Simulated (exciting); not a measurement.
Consider Bi2O3, space group P1.

```xyz
5
Lattice="3.7414 0.0000 0.0000 -1.7713 3.5734 0.0000 -0.0254 -2.2349 6.9356" Properties=species:S:1:pos:R:3 pbc="T T T"
Bi    1.9636   -0.8521    3.5205
Bi    1.9940    1.1754    6.8433
O     0.1918    2.7740    1.1140
O     2.0447    1.4647    3.6646
O     1.9985   -0.7905    5.8446
```

Absorber: atom 4, with nearest neighbours 1 Bi at 2.24 Å, 1 Bi at 2.27 Å and 1 Bi at 2.32 Å (site symmetry 1). Method: exciting, all-electron LAPW+lo, LDA, exchange and screened direct term (singlet BSE), 5×4×2 shifted k points, 32 conduction bands, |G+q| up to 3 bohr⁻¹, full RPA screening with nempty = 61, Lorentzian half width 0.45 eV.

Q: What does the O K spectrum look like, and is there a bound core exciton?

Bound core exciton? Undecided on this mesh: the first bright state (over 5 % of the brightest) lies at 0.14 eV from the Kohn–Sham onset and at -0.17 eV from the lowest bare transition of its own mesh; weaker or dark states reach down to -0.05 eV. Maxima (height): 0.2 eV (1.55), 2.9 eV (0.71), 7.2 eV (0.28), 8.8 eV (0.28), 10.1 eV (0.28) and 12.9 eV (0.31).

Energy from the Kohn–Sham onset, core level to the lowest empty state found on the meshes used; Im ε in relative units:

| E (eV) | Im ε |
| --- | --- |
| -3.5 | 0.03 |
| -3.0 | 0.04 |
| -2.5 | 0.06 |
| -2.0 | 0.08 |
| -1.5 | 0.13 |
| -1.0 | 0.22 |
| -0.5 | 0.48 |
| 0.0 | 1.25 |
| 0.5 | 1.37 |
| 1.0 | 0.98 |
| 1.5 | 0.72 |
| 2.0 | 0.58 |
| 2.5 | 0.61 |
| 3.0 | 0.71 |
| 3.5 | 0.55 |
| 4.0 | 0.41 |
| 4.5 | 0.28 |
| 5.0 | 0.17 |
| 5.5 | 0.16 |
| 6.0 | 0.19 |
| 6.5 | 0.19 |
| 7.0 | 0.26 |
| 7.5 | 0.26 |
| 8.0 | 0.20 |
| 8.5 | 0.24 |
| 9.0 | 0.28 |
| 9.5 | 0.25 |
| 10.0 | 0.28 |
| 10.5 | 0.27 |
| 11.0 | 0.24 |
| 11.5 | 0.23 |
| 12.0 | 0.25 |
| 12.5 | 0.29 |
| 13.0 | 0.30 |
| 13.5 | 0.25 |
| 14.0 | 0.23 |
| 14.5 | 0.22 |
| 15.0 | 0.21 |
| 15.5 | 0.21 |
| 16.0 | 0.20 |
| 16.5 | 0.20 |
| 17.0 | 0.20 |
| 17.5 | 0.19 |
| 18.0 | 0.19 |
| 18.5 | 0.19 |
| 19.0 | 0.17 |

Binding energies aren't converged on 40 k points, and fine structure above the first lines is partly noise of the mesh. The kernel cutoff is low for a compact core orbital, so the effect of exchange is a lower bound. The zero comes from the unshifted 5×5×2 ground-state mesh; it is exact only where the band minimum lies on that mesh. The Kohn–Sham onset, 503 eV, is no photon energy: the scale needs a rigid shift. Bands and screening come from semilocal DFT, whose small gap overscreens. Vibrations and energy-dependent lifetimes are left out. The structure is a Materials Project entry, computed there, and may be a hypothetical form.

Wall times in the study that this comes from, which may hold more runs than are used here (exciting, LDA, LAPW, Bi2O3, 5 atoms), all on 4 MPI ranks of Arm Neoverse N1, shared host:

| run | k-mesh | empty bands | runs | wall time |
| --- | --- | --- | --- | --- |
| SCF | 5×5×2 | – | 2 | 5.7 to 5.9 min each |
| core-level BSE | 5×4×2 | 32 | 1 | 35 min |

Each time is that of one step. Some steps read the files of earlier runs, which need not all be listed here.

[Banner, clock and machine lines of the logs are left out without a mark of their own.]

[Logs are printed without paths, hosts, clocks, repeated set-up lines and the standing remarks that a program may print on its own settings, such as how far it seeks lower states.]

[Hosts, paths, dates, database ids (printed as entryN), source tags and the programs' standing remarks are cut or masked in the printed files.]
